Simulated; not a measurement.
## Polarisability and absorbance of two-dimensional TlSe (model structure)

A sheet has no bulk dielectric constant, so the results for TlSe (model structure) are given per area. The cell was made here by substitution or stacking, whether or not such a phase is known.

Method: DFT, PBE, plane-wave PAW, default files, scalar-relativistic, independent-particle optical response without local fields.

## 1. The structure

The cell holds 4 atoms: 2 Tl and 2 Se. Cell: a = 4.089 Å, b = 4.089 Å, c = 34.524 Å, α = 90.0°, β = 90.0°, γ = 120.0°. All In replaced by Tl in a single layer of InSe. Vacuum lies along c. The height across the vacuum is the one that the program set for its solve, not the one typed.

Coordinates:

```cif
data_structure
_symmetry_space_group_name_H-M 'P 1'
_symmetry_Int_Tables_number 1
_cell_length_a 4.0890
_cell_length_b 4.0890
_cell_length_c 34.5240
_cell_angle_alpha 90.000
_cell_angle_beta 90.000
_cell_angle_gamma 120.000
_cell_volume 499.91
loop_
_atom_site_label
_atom_site_type_symbol
_atom_site_fract_x
_atom_site_fract_y
_atom_site_fract_z
_atom_site_occupancy
Tl1 Tl 0.00000 0.00000 0.34947 1
Tl2 Tl 0.00000 0.00000 0.26770 1
Se3 Se 0.33333 0.66667 0.38624 1
Se4 Se 0.33333 0.66667 0.23093 1
```

## 2. Relaxation

The structure was built or cut out here, so it is relaxed before any spectrum is computed.

This step: DFT, PBE, plane-wave PAW, default files, scalar-relativistic, relaxation.

Input file input.yaml:

```yaml
crystal:
  lattice:
    - [4.08903844, 0.0, 0.0]
    - [-2.04451922, 3.54121116, 0.0]
    - [0.0, 0.0, 21.30730456]
  atoms:
    - { symbol: Tl, position: [0.0, 0.0, 0.56624279] }
    - { symbol: Tl, position: [0.0, 0.0, 0.43375721] }
    - { symbol: Se, position: [0.33333333, 0.66666667, 0.62582535] }
    - { symbol: Se, position: [0.33333333, 0.66666667, 0.37417465] }
  periodic: [true, true, false]
kpoints:
  mp_grid: { grid: [8, 8, 1] }
scf:
  occupations: { method: fermi_dirac, width: 0.05 }
hamiltonian:
  xc: pbe
  pseudopotentials: { kind: paw }
output:
  forces: true
  stress: true
relax:
  f_tol: 0.02
  max_steps: 50
  cell: {}
```

Launch:

```
dft run input.yaml --threads 4 --pin off --max-ram 8192MiB --backend cpu --events-out ev --progress --plain --runs-dir out
```

Numbers of over 12 decimals in the logs are rounded to 6 here.

What it wrote:

```text
Warning: crystal.periodic: the lattice vector that does not repeat stood 0.000° off the slab's normal, 21.307 Å along it as the deck builds it. The run solves the slab on a vector along the normal, 34.524 Å long, with every atom where it was (on the deck's vector they left 15.95 Å outside them, and the widest stretch free of ions among them is 2.82 Å). A fractional position that the run reports is one of the run's ce [...]
crystal.periodic: the lattice vector that does not repeat stood 0.000° off the slab's normal, 21.307 Å along it as the deck builds it. The run solves the slab on a vector along the normal, 34.524 Å long, with every atom where it was (on the deck's vector they left 15.95 Å outside them, and the widest stretch free of ions among them is 2.82 Å). A fractional position that the run reports is one of the run's cell, which [...]
Engine: dft, x86_64-unknown-linux-gnu
Pseudopotentials: kind: paw
Pseudopotential: Tl, paw, valence charge 13, recommended cutoff 420 eV (normal), Tl.paw
Pseudopotential: Se, paw, valence charge 16, recommended cutoff 420 eV (normal), Se.paw
Functional definition: PBE
  parameter kappa = 0.804
  parameter beta = 0.066725
  exchange = pbe_x(kappa = kappa, mu = beta*pi^2/3)
  correlation = pbe_c(beta = beta)
Crystal: 4 atoms, lattice volume = 499.913 Å³
Basis set: ecut = 420 eV, 9703 PW (Γ), exchange–correlation on 60×60×480 points (8 copies of the dense FFT grid, shifted against one another)
Bands: 35, of which v1, the nominal top of the filled ones, is band 29 counted from 1 (28 counted from 0)
Symmetry: 12 space group operations
Space group: P-6m2 (ITA 187), of the structure as read, at distance tolerance 7.9e-5 Å
k-points: 10 of 64 (time reversal used)
Non-local potential: Tl, projectors of the file, l = 0: 2, l = 1: 2, l = 2: 2, l = 3: 1
Non-local potential: Se, projectors of the file, l = 0: 2, l = 1: 2, l = 2: 3, l = 3: 1
PAW form: soft (Blöchl's): semilocal exchange-correlation on the pseudo side does not see the compensation charge
PAW one-centre angular grid: Tl, 590 points (default); XC on 64 Gauss nodes
PAW one-centre angular grid: Se, 590 points (default); XC on 64 Gauss nodes
Initial density: superposition of atomic densities (neutral atoms: chi_scale 0, normalization atom), corrected by the library's trained network
Initial wavefunctions: pseudopotential atomic-orbital guess
Functional: x = pbe(κ = 0.804, μ = 0.219515), c = pbe(β = 0.066725)
SCF iter   1: F=—  HF=-33827.028247 eV  |F-HF|=—  |Δ(HF+E_count)|=         —  Δρ=1.62e-3  dr2=3.26e-2  ethr=1.77e-3  ⟨swp⟩=12.5  Hψ=2039  notcnv=0
preconditioner: auto → Resta (q_TF=auto, 1.905 Å⁻¹)  ε∞=1.7  [insulator: Δε(μ)=0.773 eV  Ē_g=12.279 eV  σ=0.050 eV  W_gap=1.00  n_scr=62 (ndim 8)  ℏωp=10.2 eV  f_vac=0.741  D(μ)=0.00/eV (n_scr^D=0)  ε∞_Penn≈1.7  vacuum switching on, ρ_ref=1.1e-2 e/Å³]
SCF iter   2: F=—  HF=-33827.025758 eV  |F-HF|=—  |Δ(HF+E_count)|=   2.49e-3  Δρ=8.98e-4  dr2=1.38e-2  ethr=5.62e-5  ⟨swp⟩=3.5  Hψ=821  notcnv=0  defer=10
SCF iter   3: F=—  HF=-33827.023827 eV  |F-HF|=—  |Δ(HF+E_count)|=   1.93e-3  Δρ=4.32e-4  dr2=1.57e-3  ethr=2.38e-5  ⟨swp⟩=3.1  Hψ=588  notcnv=0  defer=10
SCF iter   4: F=—  HF=-33827.024072 eV  |F-HF|=—  |Δ(HF+E_count)|=   2.45e-4  Δρ=1.20e-4  dr2=1.28e-4  ethr=2.70e-6  ⟨swp⟩=2.6  Hψ=578  notcnv=0  defer=10
SCF iter   5: F=—  HF=-33827.024153 eV  |F-HF|=—  |Δ(HF+E_count)|=   8.03e-5  Δρ=3.12e-5  dr2=7.73e-6  ethr=2.20e-7  ⟨swp⟩=2.8  Hψ=594  notcnv=0  defer=10
SCF iter   6: F=—  HF=-33827.024221 eV  |F-HF|=—  |Δ(HF+E_count)|=   6.83e-5  Δρ=5.72e-6  dr2=2.43e-7  ethr=1.33e-8  ⟨swp⟩=3.0  Hψ=600  notcnv=0  defer=10
SCF iter   7: F=-33827.024222 eV  HF=-33827.024222 eV  |F-HF|=4.36e-8  |Δ(HF+E_count)|=   5.90e-7  Δρ=1.55e-6  dr2=1.06e-8  ethr=1.72e-10  ⟨swp⟩=6.9  Hψ=1581  notcnv=0
SCF 1 converged in 7 iterations: F = -33827.024222 eV  dr2 = 1.06e-8
  greatest PAW one-centre occupation: 1.000 electrons in one spin orbital (limit 2), on the Se atom at site 2 (counted from 0), in its partial waves of l = 2
relax step   1: F+E_penalty+E_count = -33827.02422169 eV  Δ(F+E_penalty+E_count) = +0.000e0 eV  max|allowed force component| = 6.140e-1 eV/Å  Δτ_max = 0.0000 Å  P = +3.520 N/m  Ω = 499.913 Å³  fix = [c, alpha, beta]  reactions: c +0.000 N/m  (7 SCF iters, dr2 threshold 1.00e-7 eV, accepted)
Crystal: 4 atoms, lattice volume = 514.926 Å³
Basis set: ecut = 420 eV, 9925 PW (Γ), exchange–correlation on 60×60×480 points (8 copies of the dense FFT grid, shifted against one another)
Initial density: handed on by an earlier stage of this run
Initial wavefunctions: those handed on with the density
iter 1 solved again at ethr=1.36e-4 eV; its pass at ethr=3.10e-3 eV (dr2=7.91e-2 eV) is discarded
SCF iter   1: F=—  HF=-33827.108896 eV  |F-HF|=—  |Δ(HF+E_count)|=         —  Δρ=3.00e-3  dr2=7.93e-2  ethr=1.36e-4  ⟨swp⟩=2.5  Hψ=2290  notcnv=0
preconditioner: auto → Resta (q_TF=auto, 1.896 Å⁻¹)  ε∞=1.7  [insulator: Δε(μ)=0.901 eV  Ē_g=11.872 eV  σ=0.050 eV  W_gap=1.00  n_scr=74 (ndim 8)  ℏωp=10.1 eV  f_vac=0.731  D(μ)=0.00/eV (n_scr^D=0)  ε∞_Penn≈1.7  vacuum switching on, ρ_ref=1.0e-2 e/Å³]
SCF iter   2: F=—  HF=-33827.100564 eV  |F-HF|=—  |Δ(HF+E_count)|=   8.33e-3  Δρ=1.66e-3  dr2=3.14e-2  ethr=1.36e-4  ⟨swp⟩=3.2  Hψ=641  notcnv=0
SCF iter   3: F=—  HF=-33827.096763 eV  |F-HF|=—  |Δ(HF+E_count)|=   3.80e-3  Δρ=9.79e-4  dr2=6.91e-3  ethr=5.41e-5  ⟨swp⟩=3.0  Hψ=657  notcnv=0  defer=2
SCF iter   4: F=—  HF=-33827.096586 eV  |F-HF|=—  |Δ(HF+E_count)|=   1.77e-4  Δρ=4.20e-4  dr2=9.76e-4  ethr=1.19e-5  ⟨swp⟩=1.8  Hψ=479  notcnv=0  defer=2
SCF iter   5: F=—  HF=-33827.096673 eV  |F-HF|=—  |Δ(HF+E_count)|=   8.72e-5  Δρ=1.07e-4  dr2=4.37e-5  ethr=1.68e-6  ⟨swp⟩=2.9  Hψ=612  notcnv=0  defer=2
SCF iter   6: F=—  HF=-33827.096740 eV  |F-HF|=—  |Δ(HF+E_count)|=   6.67e-5  Δρ=2.93e-5  dr2=6.50e-6  ethr=7.53e-8  ⟨swp⟩=3.2  Hψ=745  notcnv=0  defer=2
SCF iter   7: F=—  HF=-33827.096738 eV  |F-HF|=—  |Δ(HF+E_count)|=   1.87e-6  Δρ=8.66e-6  dr2=5.11e-7  ethr=1.12e-8  ⟨swp⟩=3.0  Hψ=782  notcnv=0  defer=2
SCF iter   8: F=-33827.096738 eV  HF=-33827.096738 eV  |F-HF|=4.16e-9  |Δ(HF+E_count)|=   1.04e-7  Δρ=1.58e-6  dr2=1.68e-8  ethr=6.90e-10  ⟨swp⟩=6.0  Hψ=1432  notcnv=0
SCF 2 converged in 8 iterations: F = -33827.096738 eV  dr2 = 1.68e-8
  greatest PAW one-centre occupation: 1.000 electrons in one spin orbital (limit 2), on the Se atom at site 3 (counted from 0), in its partial waves of l = 2
relax step   2: F+E_penalty+E_count = -33827.09673782 eV  Δ(F+E_penalty+E_count) = -7.252e-2 eV  max|allowed force component| = 4.431e-1 eV/Å  Δτ_max = 0.1978 Å  P = -0.019 N/m  Ω = 514.926 Å³  energy of the carried Pulay correction = -7.576e-4 eV  fix = [c, alpha, beta]  reactions: c -0.000 N/m  (8 SCF iters, dr2 threshold 4.00e-7 eV, accepted)
Crystal: 4 atoms, lattice volume = 524.696 Å³
Basis set: ecut = 420 eV, 10105 PW (Γ), exchange–correlation on 60×60×480 points (8 copies of the dense FFT grid, shifted against one another)
iter 1 solved again at ethr=3.06e-5 eV; its pass at ethr=3.10e-3 eV (dr2=1.77e-2 eV) is discarded
SCF iter   1: F=—  HF=-33827.151747 eV  |F-HF|=—  |Δ(HF+E_count)|=         —  Δρ=1.36e-3  dr2=2.07e-2  ethr=3.06e-5  ⟨swp⟩=2.2  Hψ=2260  notcnv=0
preconditioner: auto → Resta (q_TF=auto, 1.890 Å⁻¹)  ε∞=1.7  [insulator: Δε(μ)=0.676 eV  Ē_g=11.956 eV  σ=0.050 eV  W_gap=1.00  n_scr=74 (ndim 8)  ℏωp=10.0 eV  f_vac=0.738  D(μ)=0.00/eV (n_scr^D=0)  ε∞_Penn≈1.7  vacuum switching on, ρ_ref=1.0e-2 e/Å³]
SCF iter   2: F=—  HF=-33827.148800 eV  |F-HF|=—  |Δ(HF+E_count)|=   2.95e-3  Δρ=7.58e-4  dr2=7.58e-3  ethr=3.06e-5  ⟨swp⟩=2.4  Hψ=560  notcnv=0
SCF iter   3: F=—  HF=-33827.147622 eV  |F-HF|=—  |Δ(HF+E_count)|=   1.18e-3  Δρ=4.10e-4  dr2=1.32e-3  ethr=1.31e-5  ⟨swp⟩=2.9  Hψ=570  notcnv=0
SCF iter   4: F=—  HF=-33827.147506 eV  |F-HF|=—  |Δ(HF+E_count)|=   1.16e-4  Δρ=1.52e-4  dr2=1.62e-4  ethr=2.27e-6  ⟨swp⟩=2.3  Hψ=535  notcnv=0
SCF iter   5: F=—  HF=-33827.147561 eV  |F-HF|=—  |Δ(HF+E_count)|=   5.52e-5  Δρ=3.94e-5  dr2=7.98e-6  ethr=2.79e-7  ⟨swp⟩=2.6  Hψ=555  notcnv=0
SCF iter   6: F=-33827.147563 eV  HF=-33827.147563 eV  |F-HF|=9.40e-8  |Δ(HF+E_count)|=   2.55e-6  Δρ=4.62e-6  dr2=1.79e-7  ethr=6.90e-10  ⟨swp⟩=5.4  Hψ=1959  notcnv=0
SCF 3 converged in 6 iterations: F = -33827.147563 eV  dr2 = 1.79e-7
relax step   3: F+E_penalty+E_count = -33827.14756333 eV  Δ(F+E_penalty+E_count) = -5.083e-2 eV  max|allowed force component| = 5.892e-2 eV/Å  Δτ_max = 0.0951 Å  P = +0.412 N/m  Ω = 524.696 Å³  energy of the carried Pulay correction = -1.239e-3 eV  fix = [c, alpha, beta]  reactions: c +0.000 N/m  (6 SCF iters, dr2 threshold 4.00e-7 eV, accepted)
[...]
relax step   4: F+E_penalty+E_count = -33827.15336356 eV  Δ(F+E_penalty+E_count) = -5.800e-3 eV  max|allowed force component| = 3.293e-2 eV/Å  Δτ_max = 0.0406 Å  P = +0.191 N/m  Ω = 532.982 Å³  energy of the carried Pulay correction = -1.640e-3 eV  fix = [c, alpha, beta]  reactions: c +0.000 N/m  (6 SCF iters, dr2 threshold 2.17e-7 eV, accepted)
[...]
relax step   5: F+E_penalty+E_count = -33827.15413769 eV  Δ(F+E_penalty+E_count) = -7.741e-4 eV  max|allowed force component| = 6.319e-3 eV/Å  Δτ_max = 0.0057 Å  P = +0.020 N/m  Ω = 536.927 Å³  energy of the carried Pulay correction = -1.828e-3 eV  fix = [c, alpha, beta]  reactions: c +0.000 N/m  (6 SCF iters, dr2 threshold 6.78e-8 eV, accepted)
Initial wavefunctions: pseudopotential atomic-orbital guess (no wavefunctions were taken with the density)
iter 1 solved again at ethr=2.76e-7 eV; its pass at ethr=3.10e-3 eV (dr2=1.60e-4 eV) is discarded
SCF iter   1: F=—  HF=-33827.132372 eV  |F-HF|=—  |Δ(HF+E_count)|=         —  Δρ=3.24e-4  dr2=2.28e-5  ethr=2.76e-7  ⟨swp⟩=5.2  Hψ=3145  notcnv=0
preconditioner: auto → Resta (q_TF=auto, 1.883 Å⁻¹)  ε∞=1.7  [insulator: Δε(μ)=0.499 eV  Ē_g=11.920 eV  σ=0.050 eV  W_gap=0.98  n_scr=74 (ndim 8)  ℏωp=9.9 eV  f_vac=0.739  D(μ)=0.02/eV (n_scr^D=0)  ε∞_Penn≈1.7  vacuum switching on, ρ_ref=1.0e-2 e/Å³]
SCF iter   2: F=—  HF=-33827.148292 eV  |F-HF|=—  |Δ(HF+E_count)|=   1.59e-2  Δρ=1.62e-4  dr2=1.13e-5  ethr=3.92e-8  ⟨swp⟩=3.5  Hψ=657  notcnv=0
SCF iter   3: F=—  HF=-33827.153469 eV  |F-HF|=—  |Δ(HF+E_count)|=   5.18e-3  Δρ=8.13e-5  dr2=3.95e-6  ethr=1.94e-8  ⟨swp⟩=3.6  Hψ=660  notcnv=0
SCF iter   4: F=—  HF=-33827.155285 eV  |F-HF|=—  |Δ(HF+E_count)|=   1.82e-3  Δρ=3.04e-5  dr2=4.20e-7  ethr=6.81e-9  ⟨swp⟩=3.3  Hψ=632  notcnv=0
SCF iter   5: F=—  HF=-33827.155705 eV  |F-HF|=—  |Δ(HF+E_count)|=   4.20e-4  Δρ=5.35e-6  dr2=2.71e-8  ethr=7.25e-10  ⟨swp⟩=3.3  Hψ=630  notcnv=0
SCF iter   6: F=—  HF=-33827.155731 eV  |F-HF|=—  |Δ(HF+E_count)|=   2.63e-5  Δρ=6.23e-7  dr2=2.13e-9  ethr=4.67e-11  ⟨swp⟩=3.6  Hψ=624  notcnv=0
SCF iter   7: F=—  HF=-33827.155732 eV  |F-HF|=—  |Δ(HF+E_count)|=   3.82e-7  Δρ=1.57e-7  dr2=2.65e-10  ethr=3.68e-12  ⟨swp⟩=3.9  Hψ=842  notcnv=0
SCF iter   8: F=-33827.155732 eV  HF=-33827.155732 eV  |F-HF|=7.48e-9  |Δ(HF+E_count)|=   3.08e-8  Δρ=4.25e-8  dr2=1.68e-11  ethr=1.00e-12  ⟨swp⟩=8.0  Hψ=2265  notcnv=0
SCF 6 converged in 8 iterations: F = -33827.155732 eV  dr2 = 1.68e-11
relax step   6: F+E_penalty+E_count = -33827.15573185 eV  Δ(F+E_penalty+E_count) = -1.594e-3 eV  max|allowed force component| = 6.533e-3 eV/Å  Δτ_max = 0.0000 Å  P = +0.012 N/m  Ω = 536.927 Å³  fix = [c, alpha, beta]  reactions: c +0.000 N/m  stress off target by 1.23e-2 N/m on what of the cell is left free  SCF on the basis re-selected at this cell (its energy is not comparable with the rows above)  (8 SCF iters)
basis re-selected at this cell: Δ(F+E_penalty+E_count) = -1.594e-3 eV, ΔP = -0.008 N/m vs the last step (what re-selecting the basis moved, of the pressure what is left beyond the Pulay correction that the steps carried, after the strain that the cell walked since its last selection, with what the two solves' SCF thresholds leave and, on support functions, any second-order correction that the steps lacked; it is no m [...]
SCF converged after 8 iterations
Free energy (F): -33827.155732 eV
Harris-Foulkes:  -33827.155732 eV  (|F-HF|=7.48e-9)
Internal energy: -33827.155359 eV  (E = F + TS)
E sigma→0 (E₀):  -33827.155546 eV
Entropy (-TS):   -0.000372 eV (-0.093 meV/atom)
Fermi energy:    -5.583553 eV
--- Per-component energies (eV) ---
  E_band       = -1575.688283
  E_kinetic    = 906.019181
  E_local      = -124794.799337  (includes V_loc(G=0)·N_el)
  E_nonlocal   = -555.973478
  E_hartree    = 61731.732313
  E_xc         = -665.118289
  E_vxc        = -474.819413  (∫ρ·V_xc dr)
  E_paw        = -24158.575227  (= ΣΔE_a)
  E_vpaw       = -119.578078  (= ΣTr[D̂ρ^β])
  E_aug_tail   = -0.001091  (compensation charges beyond the density's cutoff)
  E_ewald      = 53709.560568
  E_smearing   = -0.000372  (= −TS)
  E_closure    = 0.000000  (closes the sum)
  Σ components = -33827.155732   (vs F -33827.155732, Δ=0.00e0)
--- Forces (eV/Å), atoms counted from 1 ---
  atom   1  Tl     0.00000000     0.00000000     0.00653335
  atom   2  Tl     0.00000000     0.00000000    -0.00653335
  atom   3  Se    -0.00000000     0.00000000    -0.00227020
  atom   4  Se    -0.00000000     0.00000000     0.00227020
  max |Σ_I F_I| component: 9.48e-17 eV/Å
--- 2D stress c σ (N/m, compression-positive) ---
        0.012319       0.000000       0.000000
        0.000000       0.012319       0.000000
        0.000000       0.000000       0.000000
  P = ½ c Tr σ = 0.0123 N/m
--- Relaxed structure (5 steps of the walk, 5 accepted, 1 SCFs on fresh bases) ---
  F+E_penalty+E_count = -33827.15573185 eV   max|allowed force component| = 6.533e-3 eV/Å   (the final SCF, on the basis selected at the relaxed cell)
  cell:  # Å, volume = 536.9274 Å³
    - [4.237717, 0, 0.0]
    - [-2.118858, 3.669970, 0.0]
    - [0.0, 0.0, 34.523996]
  atoms:
    - { symbol: Tl, position: [-1.8503717008154215e-17, 1.8503717008154225e-17, 0.350703] }
    - { symbol: Tl, position: [-1.8503717008154215e-17, 1.8503717008154225e-17, 0.266471] }
    - { symbol: Se, position: [0.333333, 0.666667, 0.387980] }
    - { symbol: Se, position: [0.333333, 0.666667, 0.229194] }
```

It took 13 s on 4 threads of AMD EPYC 9R14 (Zen 4), shared host; peak memory 0.92 GiB.

With the open boundary the program solves in a cell lengthened to 34.5 Å along the normal; volumes below are of that cell.

The steps of the relaxation:

| step | energy less that of the first step (eV) | largest force component (eV/Å) | volume (Å³) |
| --- | --- | --- | --- |
| 1 | 0.0000 | 0.6140 | 499.91 |
| 2 | -0.0725 | 0.4431 | 514.93 |
| 3 | -0.1233 | 0.0589 | 524.70 |
| 4 | -0.1291 | 0.0329 | 532.98 |
| 5 | -0.1299 | 0.0063 | 536.93 |
| 6* | -0.1315 | 0.0065 | 536.93 |

Relaxation steps marked * repeat the geometry before them on a plane-wave basis chosen anew for their cell, so energy and pressure can jump there.

Forces are held to the 12 operations that the run works with; a distortion that breaks them can't arise in this run.

| cell as run | before | after | change |
| --- | --- | --- | --- |
| a (Å) | 4.089 | 4.238 | +3.6 % |
| b (Å) | 4.089 | 4.238 | +3.6 % |

The atoms that moved most (Å, along periodic axes as changes of fractional coordinates times the final cell, across vacuum about the mean position):

| atom | dx | dy | dz | length |
| --- | --- | --- | --- | --- |
| Se3 | 0.000 | 0.000 | 0.060 | 0.060 |
| Se4 | 0.000 | 0.000 | -0.060 | 0.060 |
| Tl2 | 0.000 | 0.000 | -0.043 | 0.043 |
| Tl1 | 0.000 | 0.000 | 0.043 | 0.043 |

Final coordinates:

```xyz
4
Lattice="4.2377 0.0000 0.0000 -2.1189 3.6700 0.0000 0.0000 0.0000 34.5240" Properties=species:S:1:pos:R:3
Tl    0.0000    0.0000   12.1077
Tl    0.0000    0.0000    9.1996
Se    0.0000    2.4466   13.3946
Se    0.0000    2.4466    7.9127
```

The relaxation ends with a largest force component of 0.0065 eV/Å.

(Part 1 of 2 ends here.)

[Logs are printed without paths, hosts, clocks, repeated set-up lines and the standing remarks that a program may print on its own settings, such as how far it seeks lower states.]

[Hosts, paths, dates, database ids (printed as entryN), source tags and the programs' standing remarks are cut or masked in the printed files.]
